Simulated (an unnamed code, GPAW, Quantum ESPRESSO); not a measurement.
# Bands by layer and vacuum level of the (110) face of bcc Li (6-atom slab), part 2 of 2

Aim: the bands that angle-resolved photoemission would see on the (110) face of bcc Li (6-atom slab), and the vacuum level.

unnamed code, Quantum ESPRESSO 7.5 and GPAW 26.7.0; DFT, PBEsol, plane-wave PAW, default files, scalar-relativistic (the session's first sound run).

So far. Step 2 (The crystal that the slab is cut from): At the Fermi level the DOS is 0.48 states/eV a cell.

### Step 4. Layer-resolved bands, DOS and potential (continued)

Regions along c: top from 15.6 to 23.1 Å, middle from 10.8 to 15.6 Å.

States with weight above 0.08 nearest the zero at (½,0) of the zone, within the window kept, -3.4 to 2.6 eV (levels that the program groups as degenerate share a row):

```tsv
E (eV)	weight, total	weight, top	weight, middle
0.25	1.00	0.27	0.45
0.54	1.00	0.44	0.11
1.26	1.00	0.29	0.42
2.21	1.00	0.31	0.37
```

States with weight above 0.08 nearest the zero at Γ of the zone, within the window kept, -3.4 to 2.6 eV (levels that the program groups as degenerate share a row):

```tsv
E (eV)	weight, total	weight, top	weight, middle
-3.44	1.00	0.25	0.49
-3.17	1.00	0.43	0.14
-2.61	1.00	0.31	0.38
-1.85	1.00	0.33	0.33
-0.93	1.00	0.35	0.31
-0.02	1.00	0.44	0.12
0.44	1.00	0.37	0.25
```

States with weight above 0.08 nearest the zero at (0,½) of the zone, within the window kept, -3.4 to 2.6 eV (levels that the program groups as degenerate share a row):

```tsv
E (eV)	weight, total	weight, top	weight, middle
-0.07	2.00	0.64	0.72
0.06	2.00	0.64	0.71
0.26	2.00	0.72	0.56
```

States with weight above 0.08 nearest the zero at (½,½) of the zone, within the window kept, -3.4 to 2.6 eV (levels that the program groups as degenerate share a row):

```tsv
E (eV)	weight, total	weight, top	weight, middle
-0.07	2.00	0.64	0.72
0.06	2.00	0.64	0.71
0.26	2.00	0.72	0.56
```

The largest force component on a free atom is 0.007 eV/Å, so the atoms are at rest for these settings too. At the Fermi level the DOS is 2.89 states/eV a cell.

### Step 5. The same cell in Quantum ESPRESSO

This step: DFT, PBEsol, plane waves, ultrasoft GBRV pseudopotentials, scalar-relativistic (Quantum ESPRESSO 7.5).

The main run's cell is run in Quantum ESPRESSO, with other potentials, to see which digits hang on the program.

Contents of scf.in:

```
&control
  calculation = 'scf'
  prefix = 'pes'
  outdir = './tmp'
  pseudo_dir = './pp'
  tprnfor = .true.
/
&system
  ibrav = 0
  nat = 6
  ntyp = 1
  ecutwfc = 40.0
  ecutrho = 200.0
  occupations = 'smearing'
  nbnd = 18
  smearing = 'fd'
  degauss = 0.00367
/
&electrons
  conv_thr = 3.6e-08
  mixing_beta = 0.3
  electron_maxstep = 120
  mixing_mode = 'local-TF'
/
ATOMIC_SPECIES
Li 6.9400 li_pbesol_v1.4.uspp.F.UPF
CELL_PARAMETERS angstrom
 3.039142949 -0.000000000 0.000000000
 -4.052190599 2.865331451 0.000000000
 0.000000000 0.000000000 26.407249136
ATOMIC_POSITIONS crystal
Li 1.000000000 1.000000000 0.723839201
Li 1.000000000 0.500000000 0.637044433
Li 1.000000000 1.000000000 0.546984254
Li 1.000000000 0.500000000 0.453015746
Li 1.000000000 1.000000000 0.362955567
Li 1.000000000 0.500000000 0.276160799
K_POINTS automatic
20 20 1 0 0 0
```

The run is started by

```sh
> OMP_NUM_THREADS=1 mpirun -n 4 pw.x -nk 4 -in scf.in > scf.out
```

Numbers from this step:

* free energy: -1172.5483 eV
* Fermi energy: -0.8712 eV

### Step 6. Quantum ESPRESSO: planar potential

pp.x writes the bare plus Hartree potential and average.x takes its planar mean, whose flat part in the vacuum is the vacuum level.

Contents of pp.in:

```
&inputpp
  prefix = 'pes'
  outdir = './tmp'
  filplot = 'v.dat'
  plot_num = 11
/
```

Contents of average.in:

```
1
v.dat
1.0
400
3
3.779
```

The run is started by

```sh
> OMP_NUM_THREADS=1 pp.x -in pp.in > pp.out
> OMP_NUM_THREADS=1 average.x < average.in > average.out
```

Numbers from this step:

* work function, upper face: 3.170 eV
* work function, lower face: 3.170 eV

The planar mean, electrostatic potential oscillates, so the rows of the table below give means over windows of 2.38 Å about each position, cut where the curve ends. Its maxima inside the range that stand out by 2 % of the span (Å: eV): 8.5: 1.52, 10.8: 1.71, 13.2: 1.91, 15.6: 1.71, 18.0: 1.52. Its minima: 7.3: -2.69, 9.6: -2.33, 11.9: -2.40, 14.5: -2.40, 16.8: -2.33, 19.1: -2.69.

From the Fermi level. Table of planar mean, electrostatic potential by z; means over each step:

```tsv
z (Å)	planar mean, electrostatic potential (eV)
1.19	3.17
3.57	3.14
5.95	1.30
8.33	-0.474
10.71	-0.213
13.09	-0.00546
15.47	-0.219
17.85	-0.438
20.23	0.756
22.61	3.13
24.99	3.17
```

### Step 7. Projected DOS and spectra

projwfc.x splits the states by atom and shell, which the spectra need, since each shell has its own cross section.

Contents of projwfc.in:

```
&projwfc
  prefix = 'pes'
  outdir = './tmp'
  filpdos = 'pes'
  ngauss = 0
  degauss = 0.01102
  DeltaE = 0.05
  Emin = -30.87
  Emax = 11.13
/
```

The run is started by

```sh
> OMP_NUM_THREADS=1 mpirun -n 4 projwfc.x -in projwfc.in > projwfc.out
```

Numbers from this step:

```yaml
share_of_occupied_states_in_no_projected_shell: 0.0017 of the occupied states in the window
dos_at_the_fermi_level: 2.894 states/eV/cell
```

The DOS by E, zero at the Fermi level; read off at these points; values in states/eV/cell:

```tsv
E (eV)	total	Li 2p	Li 2s
-5.27	0	0	0
-4.97	0	0	0
-4.77	0	0	0
-4.47	0	0	0
-4.27	0	0	0
-3.97	0	0	0
-3.77	5.3e-4	4.8e-5	4.9e-4
-3.47	0.187	0.0255	0.161
-3.27	0.542	0.127	0.415
-2.97	0.963	0.374	0.588
-2.77	0.990	0.472	0.516
-2.47	1.35	0.758	0.599
-2.27	1.50	0.912	0.584
-1.97	1.57	1.06	0.511
-1.77	1.79	1.25	0.548
-1.47	2.04	1.50	0.530
-1.27	1.91	1.46	0.444
-0.97	2.15	1.71	0.437
-0.77	2.48	2.01	0.464
-0.47	2.33	1.96	0.372
-0.27	2.78	2.39	0.383
0.03	2.92	2.58	0.333
0.23	3.63	3.29	0.331
0.33	3.83	3.51	0.307
0.53	3.63	3.37	0.252
0.73	3.49	3.27	0.201
1.03	2.85	2.69	0.142
1.23	2.83	2.69	0.131
1.53	2.37	2.27	0.0770
1.73	1.89	1.82	0.0556
2.03	1.43	1.38	0.0400
2.23	1.09	1.05	0.0234
2.53	1.09	1.04	0.0243
2.73	0.949	0.856	0.0314
3.03	3.60	2.19	0.935
3.23	5.37	2.93	1.74
3.53	5.1	3.07	1.24
3.73	4.29	2.67	0.976
4.03	3.75	2.46	0.722
```

The most distinct maxima of the DOS (total) lie at 0.33 and 3.23 eV, the highest at 3.23 eV.

### Step 8. Quantum ESPRESSO: bands

The bands are solved at chosen points on the fixed potential, and their plane-wave coefficients give each state's share by layer.

bands.in, as its differences from scf.in of step 5:

```diff
@@ -1,3 +1,3 @@
 &control
-  calculation = 'scf'
+  calculation = 'bands'
   prefix = 'pes'
@@ -5,3 +5,3 @@
   pseudo_dir = './pp'
-  tprnfor = .true.
+  verbosity = 'high'
 /
@@ -23,2 +23,3 @@
   mixing_mode = 'local-TF'
+  diago_full_acc = .true.
 /
@@ -37,3 +38,12 @@
 Li 1.000000000 0.500000000 0.276160799
-K_POINTS automatic
-20 20 1 0 0 0
+K_POINTS crystal
+40
+ 0.50000000 0.00000000 0.00000000 1
+ 0.45833333 0.00000000 0.00000000 1
+ 0.41666667 0.00000000 0.00000000 1
+ 0.37500000 0.00000000 0.00000000 1
+ 0.33333333 0.00000000 0.00000000 1
+ 0.29166667 0.00000000 0.00000000 1
+ ! [... 32 more points ...]
+ 0.05000000 0.05000000 0.00000000 1
+ 0.02500000 0.02500000 0.00000000 1
```

The run is started by

```sh
> OMP_NUM_THREADS=1 mpirun -n 4 pw.x -nk 4 -in bands.in > bands.out
```

A(k,E), total over k along the path and E. Zero: Fermi level.

Ten even steps from '0' (0.0 eV⁻¹) to '9' (11.0 eV⁻¹), each cell a mean:
```
123210000000000011100000000000
014100000000000100100100000000
112010000010000001101010000110
012101000100002110152011001100
210111111112030001122001111011
100100111011931110122111110116
000110000101021111101000001011
000110111002002111101111110111
000011000111001331000200001020
000011111110000000000111110200
000002101110000000000011001100
000001111200000000000011112100
000000232000000000000001321000
000000000000000000000000000000
000000000000000000000000000000
000000000000000000000000000000
000000000000000000000000000000
000000000000000000000000000000
000000000000000000000000000000
000000000000000000000000000000
000000000000000000000000000000
000000000000000000000000000000
```
Columns: k along the path (Å⁻¹) from 0 to 6.74 (not evenly spaced); rows upwards: E (eV) from -7.7 to 2.65.

Peaks of A(k,E) at the labelled points: for each region the eleven nearest the zero at most, each over 6 % of that point's highest, and the highest may be left out; weight and spread sum the levels within three half widths or 0.3 eV, so near peaks share levels. Peaks of the spectral function, the first 40 of 60 rows:

```tsv
point	weight on	E (eV)	A (1/eV)	weight near the peak	rms spread of levels (eV)
(½,0)	total	0.24	6.381	1	0
(½,0)	total	0.54	6.566	2	0.147
(½,0)	total	1.26	6.44	1	0
(½,0)	total	2.2	6.266	1	0
(½,0)	top	0.24	1.807	0.279	0
(½,0)	top	0.54	2.892	0.725	0.143
(½,0)	top	1.26	1.889	0.292	0
(½,0)	top	2.2	2.004	0.32	0
(½,0)	middle	0.24	2.766	0.443	0
(½,0)	middle	0.54	0.783	0.551	0.117
(½,0)	middle	1.26	2.662	0.415	0
(½,0)	middle	2.2	2.257	0.36	0
Γ	total	-3.44	6.613	2	0.134
Γ	total	-3.18	6.499	2	0.134
Γ	total	-2.62	6.355	1	0
Γ	total	-1.84	6.372	1	0
Γ	total	-0.94	6.276	1	0
Γ	total	-0.02	6.469	1	0
Γ	total	0.44	6.459	1	0
Γ	top	-3.44	1.719	0.685	0.129
Γ	top	-3.18	2.754	0.685	0.129
Γ	top	-2.62	1.989	0.312	0
Γ	top	-1.84	2.141	0.336	0
Γ	top	-0.94	2.173	0.346	0
Γ	top	-0.02	2.813	0.436	0
Γ	top	0.44	2.398	0.371	0
Γ	middle	-3.44	3.174	0.63	0.11
Γ	middle	-3.18	0.99	0.63	0.11
Γ	middle	-2.62	2.377	0.376	0
Γ	middle	-1.84	2.085	0.327	0
Γ	middle	-0.94	1.914	0.306	0
Γ	middle	-0.02	0.787	0.119	0
Γ	middle	0.44	1.593	0.248	0
(0,½)	total	-0.06	14.72	4	0.064
(0,½)	total	0.06	15.23	6	0.132
(0,½)	total	0.26	13.71	4	0.097
(0,½)	top	-0.06	4.769	1.293	0.064
(0,½)	top	0.06	4.953	2.011	0.134
(0,½)	top	0.26	4.882	1.364	0.097
(0,½)	middle	-0.06	5.177	1.413	0.064
```

Levels are drawn here with a half width of 0.05 eV, so heights of A(k,E) don't compare between steps with other widths.

### Step 9. GPAW, plane waves

This step: DFT, PBEsol, PAW datasets of GPAW, plane waves, scalar-relativistic (GPAW 26.7.0).

GPAW, with its own PAW datasets and plane waves, is a further check on the main run's cell.

Contents of run.py:

```python
import json
import numpy as np
from ase import Atoms
from ase.parallel import paropen
from gpaw import GPAW, PW, FermiDirac, Mixer, MixerDif, setup_paths

setup_paths.insert(0, '.')
atoms = Atoms(['Li', 'Li', 'Li', 'Li', 'Li', 'Li'],
              cell=[[3.039143, -0.0, 0.0], [-4.052191, 2.865331, 0.0], [0.0, 0.0, 26.407249]],
              scaled_positions=[[1.0, 1.0, 0.723839], [1.0, 0.5, 0.637044], [1.0, 1.0, 0.546984], [1.0, 0.5, 0.453016], [1.0, 1.0, 0.362956], [1.0, 0.5, 0.276161]],
              pbc=(True, True, True))
params = dict(mode=PW(500),
              xc='PBEsol',
              kpts={'size': (20, 20, 1), 'gamma': True},
              occupations=FermiDirac(0.05),
              nbands=-9,
              maxiter=200,
              txt='gs.txt',
              mixer=Mixer(0.05, 8, 80))
atoms.calc = calc = GPAW(**params)
atoms.get_potential_energy()
ef = calc.get_fermi_level()
nk, ns = len(calc.get_ibz_k_points()), calc.get_number_of_spins()
out = dict(free=atoms.get_potential_energy(force_consistent=True), ef=ef, nel=calc.get_number_of_electrons(), cell=atoms.cell[:], frac=atoms.get_scaled_positions(wrap=False),
           eig=[[calc.get_eigenvalues(k, s) for k in range(nk)] for s in range(ns)], forces=atoms.get_forces(apply_constraint=False))
out['v'] = calc.get_electrostatic_potential().mean(axis=(0, 1))
out['site_potential'] = calc.get_atomic_electrostatic_potentials()
dos = calc.dos(shift_fermi_level=False)
e = ef + np.arange(-30, 12, 0.05)
out['e'], out['dos'] = e - ef, dos.raw_dos(e, width=0.15)
kpts = [[0.5, 0.0, 0.0], [0.458333, 0.0, 0.0], [0.416667, 0.0, 0.0], [0.375, 0.0, 0.0], ..., [0.025, 0.025, 0.0]]  # list cut here
bands = calc.fixed_density(kpts=kpts, symmetry='off', txt='bands.txt', convergence={'bands': -2})
out['band_e'] = [[bands.get_eigenvalues(k, s) for k in range(len(kpts))] for s in range(ns)]
bands.write('bands.gpw', mode='all')
with paropen('out.json', 'w') as f:
    json.dump(out, f, default=lambda a: a.tolist())
```

The run is started by

```sh
> gpaw-setup -f PBEsol Li > setup.log
> OMP_NUM_THREADS=1 mpirun -n 4 gpaw python run.py > run.log
```

This step gave:

| Quantity | Value |
| --- | --- |
| free energy | -11.25 eV |
| Fermi energy | -1.188 eV |
| work function, upper face | 3.174 eV |
| work function, lower face | 3.174 eV |
| DOS at the Fermi level | 2.886 states/eV/cell |

A(k,E), total over k along the path and E. Zero: Fermi level.

Ten even steps from '0' (0.01 eV⁻¹) to '9' (6.24 eV⁻¹), each cell a mean:
```
235310000010000111100100000010
126210000010001110210100000100
124111000121001111222110000210
223212100211012211264121001111
322211222113342111243112222123
200211222112952221233111221127
000221111113342112212111111123
000121222123013222101211221121
000022111221002332000311111220
000022222220000110000221221210
000013212220000000000122112200
000002222300000000000023223100
000000333100000000000002332000
000000010000000000000000110000
000000000000000000000000000000
000000000000000000000000000000
000000000000000000000000000000
000000000000000000000000000000
000000000000000000000000000000
000000000000000000000000000000
000000000000000000000000000000
000000000000000000000000000000
```
Columns: k along the path (Å⁻¹) from 0 to 6.74 (not evenly spaced); rows upwards: E (eV) from -7.7 to 2.65.

Peaks of A(k,E) at the labelled points: for each region the eleven nearest the zero at most, each over 6 % of that point's highest, and the highest may be left out; weight and spread sum the levels within three half widths or 0.3 eV, so near peaks share levels. Peaks of the spectral function:

```tsv
point	weight on	E (eV)	A (1/eV)	weight near the peak	rms spread of levels (eV)
(½,0)	total	0.3	2.243	2	0.148
(½,0)	total	0.5	2.292	2	0.148
(½,0)	total	1.26	1.895	1	0
(½,0)	total	2.2	1.911	1	0
(½,0)	top	0.52	0.892	0.711	0.143
(½,0)	top	1.26	0.572	0.292	0
(½,0)	top	2.22	0.597	0.31	0
(½,0)	middle	0.26	0.832	0.579	0.12
(½,0)	middle	1.26	0.75	0.417	0
(½,0)	middle	2.2	0.717	0.38	0
Γ	total	-3.22	2.437	2	0.134
Γ	total	-2.62	2.005	2	0.28
Γ	total	-1.84	1.859	1	0
Γ	total	-0.94	1.823	1	0
Γ	total	-0.02	1.973	2	0.23
Γ	total	0.42	1.931	2	0.23
Γ	top	-3.2	0.907	0.993	0.324
Γ	top	-2.62	0.646	0.742	0.276
Γ	top	-1.84	0.622	0.333	0
Γ	top	-0.94	0.635	0.346	0
Γ	top	-0.02	0.829	0.805	0.229
Γ	top	0.42	0.726	0.805	0.229
Γ	middle	-3.44	0.919	0.639	0.112
Γ	middle	-2.62	0.71	0.516	0.249
Γ	middle	-1.84	0.612	0.333	0
Γ	middle	-0.94	0.545	0.307	0
Γ	middle	0	0.295	0.373	0.216
Γ	middle	0.44	0.451	0.373	0.216
(0,½)	total	0.04	7.123	6	0.132
(0,½)	top	0.06	2.325	1.988	0.134
(0,½)	middle	0.02	2.476	2.025	0.128
(½,½)	total	0.04	7.123	6	0.132
(½,½)	top	0.06	2.325	1.988	0.134
(½,½)	middle	0.02	2.476	2.025	0.128
(½,−½)	total	0.04	7.123	6	0.132
(½,−½)	top	0.06	2.325	1.988	0.134
(½,−½)	middle	0.02	2.476	2.025	0.128
```

The planar mean, electrostatic potential oscillates, so the rows of the table below give means over windows of 2.4 Å about each position, cut where the curve ends. Its maxima inside the range that stand out by 2 % of the span (Å: eV): 8.4: 1.50, 10.8: 1.70, 13.2: 1.90, 15.7: 1.70, 18.0: 1.50. Its minima: 7.3: -3.27, 9.6: -2.89, 12.0: -2.98, 14.4: -2.98, 16.8: -2.89, 19.1: -3.27.

From the Fermi level. Table of planar mean, electrostatic potential by z; means over each step:

```tsv
z (Å)	planar mean, electrostatic potential (eV)
1.20	3.17
3.60	3.15
6.00	1.15
8.40	-0.579
10.80	-0.315
13.20	-0.0808
15.60	-0.315
18.00	-0.578
20.40	1.13
22.80	3.15
25.20	3.17
```

The DOS by E, zero at the Fermi level; read off at these points:

```tsv
E (eV)	DOS (states/eV/cell)
-4.000	0
-3.750	0.002
-3.500	0.144
-3.250	0.589
-3.000	0.949
-2.750	1.03
-2.500	1.33
-2.250	1.46
-2.000	1.55
-1.750	1.81
-1.500	2.05
-1.250	1.93
-1.000	2.14
-0.750	2.52
-0.500	2.30
-0.250	2.76
0.000	2.89
0.250	3.68
0.300	3.83
0.500	3.64
0.750	3.48
1.000	2.95
1.250	2.80
1.500	2.36
1.750	1.85
2.000	1.52
2.250	1.11
2.500	1.08
2.750	1.02
3.000	3.23
3.200	5.37
3.250	5.29
3.500	5.06
```

Levels are drawn here with a half width of 0.2 eV, so heights of A(k,E) don't compare between steps with other widths.

### Step 10. Cross-check between programs

Each program ran the same cell and functional with its own potentials and basis. Levels are from each run's zero of energy.

```tsv
quantity	unnamed code	QE	GPAW
work function, upper face (eV)	3.17	3.17	3.17
level at (½,0) (eV)	0.25	0.25	0.25
level at (½,0) (eV)	0.54	0.54	0.54
level at (½,0) (eV)	1.26	1.26	1.26
level at (½,0) (eV)	2.21	2.21	2.21
level at Γ (eV)	-1.85	-1.84	-1.85
level at Γ (eV)	-0.93	-0.93	-0.93
level at Γ (eV)	-0.02	-0.02	-0.02
level at Γ (eV)	0.44	0.44	0.44
level at (0,½) (eV)	-0.07	-0.07	-0.07
level at (0,½) (eV)	0.06	0.06	0.06
level at (0,½) (eV)	0.26	0.26	0.26
```

### Step 11. Summary of results

| Quantity | Value |
| --- | --- |
| work function | 3.17 eV |

The Fermi level of the (110) face of bcc Li (6-atom slab) lies 3.17 eV below the vacuum. No level with weight over 0.3 between −3.0 and 2.7 eV at the labelled points has over 36 % of its weight in the top region and under 6 % in the middle, the test used here for a surface state; levels near these limits can still be surface states of a thicker slab. The plane-wave programs agree on the work function, upper face to 0.01 eV. Over the 11 levels in this table, those of QE differ from the unnamed code's by 0.001 eV on average and 0.002 eV at most, matching each to the nearest level within 0.3 eV. Over the 11 levels in this table, those of GPAW differ from the unnamed code's by 0.000 eV on average and 0.001 eV at most, matching each to the nearest level within 0.3 eV. Small or evenly spaced maxima in the DOS and spectra can be ripples of the k-mesh or the slab's few quantum-well levels. The slab's own atoms span 11.8 Å, so bulk bands appear as a few quantum-well levels, and states of the two faces can mix.

[Logs are printed without paths, hosts, clocks, repeated set-up lines and the standing remarks that a program may print on its own settings, such as how far it seeks lower states.]

[Hosts, paths, dates, database ids (printed as entryN), source tags and the programs' standing remarks are cut or masked in the printed files.]

[Maps of the electrostatic potential energy from the unnamed code leave out the sawtooth potential of an applied field or a dipole correction, so their vacuum need not be flat; work functions include it.]
